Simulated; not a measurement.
# Quasiparticle gap of LaTaN2O (C2/m)

How far does one-shot GW move the LDA gap of LaTaN2O (C2/m)?

Method: LDA, then G0W0 on it, plane waves, PAW.

**The experiments to reproduce.**

- Gap 1.95 eV: direct optical gap from Tauc plot, La end member of the series; UV-vis diffuse reflectance; powder (“Perovskite Oxynitride Solid Solutions of LaTaON2‐CaTaO2N with Greatly Enhanced Photogenerated Charge Separation for Solar‐Driven Overall Water Splitting”, 2020, pmc:7816695).

## 1. Set-up

Symmetry: C2/m, No. 12, monoclinic system. Conventional cell: a = 7.967 Å, b = 8.071 Å, c = 5.735 Å, α = 90.00°, β = 133.64°, γ = 90.00°. La has 7 N at 2.47 to 3.17 Å and 4 O at 2.60 to 3.24 Å nearest. Nearest to Ta lie 2 O at 2.05 Å and 4 N at 2.08 Å. N has 2 Ta at 2.08 Å and 4 La at 2.71 to 2.97 Å nearest. Nearest to N lie 2 Ta at 2.08 Å and 3 La at 2.47 to 3.17 Å. O has 2 Ta at 2.05 Å and 4 La at 2.60 to 3.24 Å nearest. Farther neighbours and most contacts between anions are not listed.

The cell and positions are those that the Materials Project relaxed with its own functionals (PBE, PBE+U or r2SCAN), kept fixed. At the settings of the band run the largest force is still 0.11 eV/Å. Spin-orbit coupling is left out unless a step names it. The default PAW set here is soft_2. Its files were made with PBE.

## 2. Bands along the symmetry lines

Levels along a band path and on the mesh show where this functional puts the band edges.

This step: DFT, LDA, plane waves, PAW.

input.yaml reads:

```yaml
crystal:
  lattice:
    - [3.983451, -4.035399, 0.0]
    - [3.983451, 4.035399, 0.0]
    - [-3.95767, 0.0, 4.150066]
  atoms:
    - { symbol: La, position: [0.249566, 0.249566, 0.506906] }
    - { symbol: La, position: [0.750434, 0.750434, 0.493094] }
    - { symbol: Ta, position: [0.0, 0.5, 0.0] }
    - { symbol: Ta, position: [0.5, 0.0, 0.0] }
    - { symbol: "N", position: [0.2312, 0.7688, 0.5] }
    - { symbol: "N", position: [0.325549, 0.325549, 0.031479] }
    - { symbol: "N", position: [0.7688, 0.2312, 0.5] }
    - { symbol: "N", position: [0.674451, 0.674451, 0.968521] }
    - { symbol: O, position: [0.810894, 0.189106, 0.0] }
    - { symbol: O, position: [0.189106, 0.810894, 0.0] }
kpoints:
  mp_grid: { grid: [6, 6, 6] }
  band_path:
    path:
      - [[0.0, 0.0, 0.0], [0.0, 0.0, 0.5], [-0.27019712, 0.27019712, 0.5]]
      - [[-0.72980288, -0.27019712, 0.5], [-0.5, -0.5, 0.5], [0.0, 0.0, 0.0], [-0.5, 0.5, 0.0]]
      - [[-0.5, 0.0, 0.5], [0.0, 0.0, 0.0], [-0.5, 0.0, 0.0]]
    npoints: 10
hamiltonian:
  xc: lda
scf:
  occupations: { method: fermi_dirac, width: 0.02 }
  n_extra_bands: 7
output:
  eigenvalues: true
  forces: true
  stress: true
  write_density: true
  write_potential: true
  elf: true
  volumetric_format: npy
```

Command:

```sh
dft run input.yaml --threads 3 --pin off --max-ram 92160MiB --backend cuda --events-out ev --progress --plain --runs-dir out --devices 1 --max-vram 13GiB
```

Numbers of over 12 decimals in the logs are rounded to 6 here.

Log:

```text
scf.n_extra_bands = 7 over 40 filled bands (N_el = 80.0): the run solves 47 bands
GPUs: using 1 of 1 available (devices: 1).
Engine: dft, x86_64-unknown-linux-gnu
Pseudopotentials: kind: paw
Pseudopotential: La, paw, valence charge 11, recommended cutoff 420 eV (normal), La.paw
Pseudopotential: Ta, paw, valence charge 13, recommended cutoff 420 eV (normal), Ta.paw
Pseudopotential: N, paw, valence charge 5, recommended cutoff 420 eV (normal), N.paw
Pseudopotential: O, paw, valence charge 6, recommended cutoff 420 eV (normal), O.paw
Functional definition: SPW92
  exchange = slater_x
  correlation = pw_c
device memory: the entry about to start is reckoned to put 3.6 GiB on a device that reports 48.2 GiB free (of which the cap on the GPU budget leaves the run 13.0 GiB)
GPU FFT provider: cuFFT
GPU libraries: cuBLAS 13.8.2, cuFFT 12.4.0, cuSOLVER 12.3.4
Crystal: 10 atoms, lattice volume = 133.423 Å³
Basis set: ecut = 420 eV, 2631 PW (Γ)
Bands: 47, of which v1, the nominal top of the filled ones, is band 40 counted from 1 (39 counted from 0)
Symmetry: 4 space group operations
Space group: C2/m (ITA 12), of the structure as read, at distance tolerance 5.1e-5 Å
k-points: 68 of 216
Non-local potential: La, projectors of the file, l = 0: 3, l = 1: 2, l = 2: 2, l = 3: 3
Non-local potential: Ta, projectors of the file, l = 0: 3, l = 1: 2, l = 2: 2, l = 3: 1
Non-local potential: N, projectors of the file, l = 0: 2, l = 1: 2, l = 2: 1
Non-local potential: O, projectors of the file, l = 0: 2, l = 1: 2, l = 2: 1
PAW form: soft (Blöchl's): semilocal exchange-correlation on the pseudo side does not see the compensation charge
PAW frozen core: La, regenerated for the run's functional, and the local potential with it (the file was generated under x = pbe(κ = 0.804, μ = 0.219515), c = pbe(β = 0.066725))
PAW frozen core: Ta, regenerated for the run's functional, and the local potential with it (the file was generated under x = pbe(κ = 0.804, μ = 0.219515), c = pbe(β = 0.066725))
PAW frozen core: N, regenerated for the run's functional, and the local potential with it (the file was generated under x = pbe(κ = 0.804, μ = 0.219515), c = pbe(β = 0.066725))
PAW frozen core: O, regenerated for the run's functional, and the local potential with it (the file was generated under x = pbe(κ = 0.804, μ = 0.219515), c = pbe(β = 0.066725))
PAW one-centre angular grid: La, 590 points (default); XC on 64 Gauss nodes
PAW one-centre angular grid: Ta, 590 points (default); XC on 64 Gauss nodes
PAW one-centre angular grid: N, 110 points (default); XC on 64 Gauss nodes
PAW one-centre angular grid: O, 110 points (default); XC on 64 Gauss nodes
Initial density: superposition of atomic densities (neutral atoms: chi_scale 0, normalization atom), corrected by the library's trained network
Initial wavefunctions: pseudopotential atomic-orbital guess
GPU buffer pool allocated for 64000 grid points (all kernels)
GPU transforms: local potential and band sums: pruned to the plane-wave sphere, on 40×40×40
Functional: x = slater, c = lda
SCF iter   1: F=—  HF=-34139.045153 eV  |F-HF|=—  |Δ(HF+E_count)|=         —  Δρ=1.38e-2  dr2=2.46e-1  ethr=1.77e-3  ⟨swp⟩=6.3  Hψ=13404  notcnv=0  defer=2
preconditioner: auto → Resta (q_TF=auto, 2.505 Å⁻¹)  ε∞=6.8  [insulator: Δε(μ)=0.471 eV  Ē_g=10.368 eV  σ=0.020 eV  W_gap=1.00  n_scr=26 (ndim 8)  ℏωp=24.9 eV  f_vac=0.000  D(μ)=0.00/eV (n_scr^D=0)  ε∞_Penn≈6.8]
SCF iter   2: F=—  HF=-34138.996165 eV  |F-HF|=—  |Δ(HF+E_count)|=   4.90e-2  Δρ=4.85e-3  dr2=1.49e-2  ethr=3.07e-4  ⟨swp⟩=3.9  Hψ=6480  notcnv=0  defer=167
SCF iter   3: F=—  HF=-34138.992959 eV  |F-HF|=—  |Δ(HF+E_count)|=   3.21e-3  Δρ=2.16e-3  dr2=3.01e-3  ethr=1.87e-5  ⟨swp⟩=2.9  Hψ=5629  notcnv=0  defer=167
SCF iter   4: F=—  HF=-34138.992373 eV  |F-HF|=—  |Δ(HF+E_count)|=   5.86e-4  Δρ=3.93e-4  dr2=1.52e-4  ethr=3.76e-6  ⟨swp⟩=3.4  Hψ=5987  notcnv=0  defer=167
SCF iter   5: F=—  HF=-34138.992300 eV  |F-HF|=—  |Δ(HF+E_count)|=   7.31e-5  Δρ=1.72e-4  dr2=3.94e-5  ethr=1.90e-7  ⟨swp⟩=2.0  Hψ=5229  notcnv=0  defer=167
SCF iter   6: F=—  HF=-34138.992316 eV  |F-HF|=—  |Δ(HF+E_count)|=   1.62e-5  Δρ=4.10e-5  dr2=2.14e-6  ethr=4.92e-8  ⟨swp⟩=2.0  Hψ=4676  notcnv=0  defer=167
SCF iter   7: F=—  HF=-34138.992316 eV  |F-HF|=—  |Δ(HF+E_count)|=   2.75e-8  Δρ=1.09e-5  dr2=1.79e-7  ethr=2.67e-9  ⟨swp⟩=2.0  Hψ=4442  notcnv=0  defer=167
SCF iter   8: F=-34138.992316 eV  HF=-34138.992316 eV  |F-HF|=4.58e-9  |Δ(HF+E_count)|=   2.86e-9  Δρ=2.97e-6  dr2=1.28e-8  ethr=1.25e-10  ⟨swp⟩=22.0  Hψ=31925  notcnv=0
SCF 1 converged in 8 iterations: F = -34138.992316 eV  dr2 = 1.28e-8
  greatest PAW one-centre occupation: 1.000 electrons in one spin orbital (limit 2), on the Ta atom at site 3 (counted from 0), in its partial waves of l = 0
device memory: the entry about to start is reckoned to put 2.8 GiB on a device that reports 47.6 GiB free (of which the cap on the GPU budget leaves the run 13.0 GiB)
NSCF: frozen V_eff on 73 k-points
SCF converged after 8 iterations
Free energy (F): -34138.992316 eV
Harris-Foulkes:  -34138.992316 eV  (|F-HF|=4.58e-9)
Internal energy: -34138.992316 eV  (E = F + TS)
E sigma→0 (E₀):  -34138.992316 eV
Fermi energy:    13.576413 eV
--- Per-component energies (eV) ---
  E_band       = -227.290317
  E_kinetic    = 1975.613021
  E_local      = -3259.388140  (includes V_loc(G=0)·N_el)
  E_nonlocal   = 526.743873
  E_hartree    = 1123.486425
  E_xc         = -1092.682660
  E_vxc        = -1192.627809  (∫ρ·V_xc dr)
  E_paw        = -27552.293638  (= ΣΔE_a)
  E_vpaw       = -524.610359  (= ΣTr[D̂ρ^β])
  E_aug_tail   = 0.005768  (compensation charges beyond the density's cutoff)
  E_ewald      = -5862.154222
  E_core_change = 1.677257  (= ΣΔE_core)
  E_smearing   = -0.000000  (= −TS)
  E_closure    = -0.000000  (closes the sum)
  Σ components = -34138.992316   (vs F -34138.992316, Δ=0.00e0)
--- Forces (eV/Å), atoms counted from 1 ---
  atom   1  La    -0.02004875     0.00000000    -0.03826447
  atom   2  La     0.02004875     0.00000000     0.03826447
  atom   3  Ta     0.00000000     0.00000000     0.00000000
  atom   4  Ta     0.00000000     0.00000000     0.00000000
  atom   5  N      0.00000000    -0.07321181     0.00000000
  atom   6  N     -0.03992736     0.00000000    -0.10086952
  atom   7  N     -0.00000000     0.07321181    -0.00000000
  atom   8  N      0.03992736     0.00000000     0.10086952
  atom   9  O     -0.00000000     0.06742094     0.00000000
  atom  10  O      0.00000000    -0.06742094    -0.00000000
  max |Σ_I F_I| component: 1.39e-17 eV/Å
--- Stress (GPa, compression-positive) ---
      -11.517967       0.000000      -0.073140
        0.000000     -11.043561      -0.000000
       -0.073140      -0.000000     -11.383860
  P = ⅓ Tr σ = -11.3151 GPa (-113.151 kbar)
--- Band table (eV; the first three rows and the last of 68) ---
  k-point 0: bands = [... 36 lower, 12.4332, 12.7262, 12.8752, 13.2814, 14.0571, 14.1738, 14.1806, 15.3023, ... 3 higher]
  k-point 1: bands = [... 36 lower, 12.4045, 12.4233, 12.6344, 12.8870, 14.1983, 14.7073, 14.7460, 15.5075, ... 3 higher]
  k-point 2: bands = [... 36 lower, 11.9544, 12.0156, 12.4023, 12.7732, 14.2647, 15.5666, 15.7142, 15.9481, ... 3 higher]
  k-point 67: bands = [... 36 lower, 11.1110, 13.0588, 13.1063, 13.2367, 14.0073, 15.7373, 15.8336, 16.2312, ... 3 higher]
```

Wall time 15 s (1 × NVIDIA H100 80GB HBM3 (shared by 6 runs) with 3 threads of AMD EPYC 7R13 (Zen 3), shared host); peak memory 1.1 GiB; 35 s of CPU time.

The column dr2 measures how far the density is from self-consistency, as an energy; F and HF (Harris–Foulkes) agree once it is small.

This step gave:

```
pressure             : -11.32 GPa
filled bands         : 40
gap                  : 0.5848 eV
valence top at       : Γ
conduction bottom at : Y
least direct gap     : 0.7706 eV
```

Over mesh and path the gap is 0.585 eV, from k = Γ to k = (-0.500, 0.500, 0.000). The least direct gap found is 0.771 eV, at k = (-0.500, -0.500, 0.500). The pressure in this cell is -11 GPa; the cell is kept.

Electronic bands along the path, in eV, zero at the top of the highest nominally filled band:

| point | band 37 | band 38 | band 39 | band 40 | band 41 | band 42 | band 43 | band 44 |
| --- | --- | --- | --- | --- | --- | --- | --- | --- |
| Γ | -0.85 | -0.56 | -0.41 | 0.00 | 0.78 | 0.89 | 0.90 | 2.02 |
| halfway | -1.34 | -1.10 | -0.79 | -0.42 | 0.95 | 1.96 | 1.97 | 2.45 |
| A | -1.24 | -1.17 | -0.90 | -0.60 | 1.02 | 2.41 | 2.75 | 2.87 |
| halfway | -1.31 | -1.28 | -1.10 | -0.91 | 1.69 | 2.33 | 2.67 | 3.00 |
| I2 | -1.60 | -1.22 | -0.89 | -0.41 | 2.10 | 2.19 | 2.74 | 2.84 |
| jump to I | -1.60 | -1.22 | -0.89 | -0.41 | 2.10 | 2.19 | 2.74 | 2.84 |
| halfway | -1.98 | -0.71 | -0.52 | -0.10 | 1.27 | 2.34 | 2.62 | 2.99 |
| M2 | -2.17 | -0.22 | -0.18 | -0.04 | 0.73 | 2.46 | 2.55 | 2.95 |
| halfway | -1.25 | -0.33 | -0.29 | -0.08 | 0.74 | 1.77 | 1.93 | 2.69 |
| Γ | -0.85 | -0.56 | -0.41 | 0.00 | 0.78 | 0.89 | 0.90 | 2.02 |
| halfway | -1.32 | -1.11 | -0.99 | -0.61 | 0.73 | 2.25 | 2.54 | 2.64 |
| Y | -1.34 | -1.14 | -0.85 | -0.73 | 0.58 | 2.41 | 2.79 | 3.04 |
| jump to L2 | -1.46 | -1.35 | -0.89 | -0.64 | 2.26 | 2.44 | 2.51 | 2.60 |
| halfway | -1.26 | -1.01 | -0.73 | -0.47 | 1.44 | 1.50 | 1.73 | 2.55 |
| Γ | -0.85 | -0.56 | -0.41 | 0.00 | 0.78 | 0.89 | 0.90 | 2.02 |
| halfway | -1.28 | -1.03 | -0.54 | -0.37 | 1.26 | 1.51 | 1.69 | 2.55 |
| V2 | -1.43 | -1.30 | -0.73 | -0.46 | 2.19 | 2.36 | 2.44 | 2.57 |

Electrostatic potential energy in the ab plane of the conventional cell at fractional z = 0.000, with atoms of Ta and N and O within 0.2 Å of it. With pseudopotentials it is smooth inside the atoms' cores, unlike the true potential.

Values in eV, 12 rows by 16 columns, each cell a mean:
```
 16  17  16  12 -16 -22   9  17  17  14 -12 -24   6  16  17  16
-18   6   8  -4  -7   4  14  17  17  15   8  -4  -7   4  11 -11
-31  -2 -11 -48 -54 -23   6   6   4  10 -11 -48 -55 -23   3 -23
 12  12  -7 -39 -45 -17   3 -28 -36  -4  -7 -39 -45 -17   8  13
 17  16  10   1   2   9  13   0  -5  11  11   4   1   6  15  17
 17  13 -24 -38   2  16  17  17  16  17  17  11 -27 -36   5  17
 17  14 -12 -24   6  16  17  16  16  17  16  12 -16 -22   9  17
 17  15   8  -4  -7   4  11 -11 -18   6   8  -4  -7   4  14  17
  4  10 -11 -48 -55 -23   3 -23 -31  -2 -11 -48 -54 -23   6   6
-36  -4  -7 -39 -45 -17   8  13  12  12  -7 -39 -45 -17   3 -28
 -5  11  11   4   1   6  15  17  17  16  10   1   2   9  13   0
 16  17  17  11 -27 -36   5  17  17  13 -24 -38   2  16  17  17
```
Columns run along a (8.0 Å; values clipped at the 3rd and 97th percentile), rows up along b (8.1 Å), edges of the conventional cell, whose origin can differ from the input's. Atoms in or near the plane, at fractional coordinates: Ta at (0.25, 0.25), Ta at (0.75, 0.75), Ta at (0.25, 0.75), Ta at (0.75, 0.25), N at (0.33, 0.00), N at (0.83, 0.50), N at (0.17, 0.50), N at (0.67, 0.00), O at (0.00, 0.19), O at (0.50, 0.69), O at (0.00, 0.81), O at (0.50, 0.31).

Valence density in the ab plane of the conventional cell at fractional z = 0.000, with atoms of Ta and N and O within 0.2 Å of it. It is the smooth field of the valence electrons, not physical close to the nuclei.

Ten even steps from '_' (0.1 e/Å³) to '@' (6.9 e/Å³), each cell a mean:
```
__________..====::________..--==--__________
__________..::..____________..::..__________
--..______....________________....______..--
@@==..__::==--..______________::==--..__::##
%%==....++****--______..____..++****--..::##
--..__::++++**==....==++::..::++++**==....::
______..==++++::__::%%@@++....==++++::______
________..::..____..++##--____..::..________
________....________....__________....______
______::--::____________________..----..____
____..--++--..__________________::====::____
____..--==--____________________..====::____
______..::..____________________..::..______
________....______..----..______....________
________::==--..__::##@@==..__::==--..______
..____..++****--..::##%%==....++****--______
++::..::++++**==....::--..__::++++**==....==
@@++....==++++::____________..==++++::__::%%
##--____..::..________________..::..____..++
..__________....______________....________..
__________..----..__________::--::__________
__________::====::________..--++--..________
```
Columns run along a (8.0 Å), rows up along b (8.1 Å), edges of the conventional cell, whose origin can differ from the input's. Atoms in or near the plane, at fractional coordinates: Ta at (0.25, 0.25), Ta at (0.75, 0.75), Ta at (0.25, 0.75), Ta at (0.75, 0.25), N at (0.33, 0.00), N at (0.83, 0.50), N at (0.17, 0.50), N at (0.67, 0.00), O at (0.00, 0.19), O at (0.50, 0.69), O at (0.00, 0.81), O at (0.50, 0.31).

(Continued in part 2 of 3.)

[Paths, hosts, dates, memory and timing lines, banners, echoed tables and standing remarks are left out of the program output.]

[Logs are printed without paths, hosts, clocks, repeated set-up lines and the standing remarks that a program may print on its own settings, such as how far it seeks lower states.]

[Runs of the session that timed out or met a known fault of the program may be left out.]

[Cells called generated may have been cut or substituted from an entry of the Crystallography Open Database or the Materials Project.]

[Hosts, paths, dates, database ids (printed as entryN), source tags and the programs' standing remarks are cut or masked in the printed files.]

[Where an RPA ε∞ is given, it is that of the G0W0 mesh and is not shown converged in it. Names of k-points follow the symmetry that the program found, which can be lower than the space group named. Band edges on a path are those of the sampled points; other points can move an edge, and change direct to indirect where valleys lie close.]

[Hybrid gaps are those of their k-mesh and are not shown converged in it.]
